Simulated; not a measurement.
## TiSi2 (Cmcm): energy less the reference against volume, fitted and tested on a withheld row

System: TiSi2 (Cmcm), 4 Si and 2 Ti in the cell. From the study “TiSi2 (Cmcm): zone-centre modes under pressure”.

Method: DFT LDA, scalar-relativistic, plane waves, PAW; PAW set soft_1. Settings shared by all rows: cutoff 420 eV. The PAW files were made for PBE; the program adapts parts of them to the functional of the run, but their partial waves stay those of PBE, an approximation that was not tested in this session. Only the zone centre was solved, so an instability at another wavevector cannot show here.

Each row is one cell with its response, relaxed at fixed volume as far as symmetry leaves anything free; energies are extrapolated to zero smearing, and E0 is that at rest; shape and atoms are relaxed in each cell where symmetry leaves them free; all runs use 12×12×12 k points and Methfessel-Paxton smearing of 0.2 eV.

Results; the value marked ? is withheld:

```csv
volume (Å³/atom),energy less the reference (meV/atom)
12.242,?
12.514,45.16
12.786,24.46
13.058,10.48
13.33,2.53
13.466,0.62
13.602,0.00
13.874,2.35
14.146,9.08
14.418,19.75
```

Q: Fit the rows given and predict the energy less the reference at volume = 12.242 Å³/atom.

**Law.** Energy against volume follows the Birch–Murnaghan form, which is a polynomial in the Eulerian strain: third order, a cubic in t = (V/13.466)^(−2/3) − 1. In symbols, E = c0 + c1 t + c2 t² + c3 t³, with energy less the reference in meV/atom.

**Fit.** Least squares on 9 rows gives c0 = 0.62347, c1 = 186.001, c2 = 13926.1 and c3 = 2169.66.

```
volume (Å³/atom)           t  computed     fit  computed − fit
          12.514    0.050094     45.16  45.161          -0.001
          12.786    0.035148     24.46  24.460           0.000
          13.058    0.020723     10.48  10.478           0.002
           13.33   0.0067902      2.53   2.529           0.001
          13.466           0      0.62   0.623          -0.003
          13.602  -0.0066768      0.00   0.002          -0.002
          13.874   -0.019702      2.35   2.348           0.002
          14.146   -0.032309      9.08   9.078           0.002
          14.418   -0.044518     19.75  19.751          -0.001
```

The slope vanishes at t = -0.006689, so the minimum lies at V = 13.466 × (1 + t)^(−3/2) = 13.6 Å³/atom. There B = V d²E/dV² = (4/9)(1 + t)² (d²E/dt²) / V = 143 GPa.

**Prediction.** At volume = 12.242 Å³/atom, t = 0.065592, so the law predicts 73.350 meV/atom. The computed value is 73.36 meV/atom, 0.010 above the prediction. The row lies beyond the fitted rows, so this is an extrapolation. The miss is 5.6 times the rms residual of the fit, 0.002.

Wall times in the study that this comes from, which may hold more runs than are used here (LDA, TiSi2, 6 atoms, cutoff 420 eV), all on 4 threads of Intel Xeon Platinum 8259CL at 2.50GHz (Skylake/Cascade Lake), shared host:

| run | k-mesh | runs | wall time |
| --- | --- | --- | --- |
| cell relaxation | 10×10×10 | 1 | 27 s |
| cell relaxation | 12×12×12 | 10 | 41 to 83 s each |
| DFPT phonons | 12×12×12 | 10 | 2.6 to 3.5 min each |

[Logs are printed without paths, hosts, clocks, repeated set-up lines and the standing remarks that a program may print on its own settings, such as how far it seeks lower states.]

[Hosts, paths, dates, database ids (printed as entryN), source tags and the programs' standing remarks are cut or masked in the printed files.]
